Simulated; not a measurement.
## NbC (Niobocarbide, Fm-3m): energy less the reference against strain, fitted and tested on a withheld row

System: NbC (Niobocarbide, Fm-3m), 1 C and 1 Nb in the cell. From the study “NbC (Niobocarbide, Fm-3m): modes against biaxial strain in the (111) plane”.

Method: DFT LDA, scalar-relativistic, plane waves, PAW; PAW set soft_1. Settings shared by all rows: cutoff 420 eV. The runs are without spin polarisation, although the cell has an odd electron count. The PAW files were made for PBE; the program adapts parts of them to the functional of the run, but their partial waves stay those of PBE, an approximation that was not tested in this session. Only the zone centre was solved, so an instability at another wavevector cannot show here.

Stress is positive in compression; energies are extrapolated to zero smearing, and E0 is that at rest; the edges not held and the atoms are relaxed in each cell; all runs use 16×16×16 k points and Methfessel-Paxton smearing of 0.2 eV.

The table, with one value held back:

```
strain (%)  energy less the reference (meV/atom)
        -4                                     ?
        -3                                 41.28
        -2                                 17.94
        -1                                  4.39
         0                                  0.00
         1                                  4.18
         2                                 16.39
         3                                 36.15
         4                                 63.04
```

**Question.** What energy less the reference should the row at strain = -4 % hold? Fit a suitable law to the other rows.

**Law.** Counted from rest, the energy starts with the square of the strain, and a cubic term holds the first anharmonic part. In symbols, E = c2 x² + c3 x³, x in %, with energy less the reference in meV/atom.

**Fit.** Least squares on 7 rows gives c2 = 4.3054 and c3 = -0.092411.

```
strain (%)  computed     fit  computed − fit
        -3     41.28  41.244           0.036
        -2     17.94  17.961          -0.021
        -1      4.39   4.398          -0.008
         1      4.18   4.213          -0.033
         2     16.39  16.482          -0.092
         3     36.15  36.254          -0.104
         4     63.04  62.972           0.068
```

The cubic term is negative, so stretching costs less than compression of the same size.

**Prediction.** At strain = -4 % the law predicts 74.801 meV/atom. The computed value is 74.99 meV/atom, 0.189 above the prediction. The row lies beyond the fitted rows, so this is an extrapolation. The miss is 3.1 times the rms residual of the fit, 0.062.

Measured cost of this study's runs, whether or not they are used above (LDA, NbC, 2 atoms, cutoff 420 eV), all on 4 threads of Arm Neoverse V1, shared host:

| run | k-mesh | runs | wall time |
| --- | --- | --- | --- |
| cell relaxation | 8×8×8 | 1 | 1.3 s |
| cell relaxation | 16×16×16 | 10 | 2.8 to 17 s each |
| DFPT phonons | 16×16×16 | 9 | 8.9 to 28 s each |

[Logs are printed without paths, hosts, clocks, repeated set-up lines and the standing remarks that a program may print on its own settings, such as how far it seeks lower states.]

[Hosts, paths, dates, database ids (printed as entryN), source tags and the programs' standing remarks are cut or masked in the printed files.]
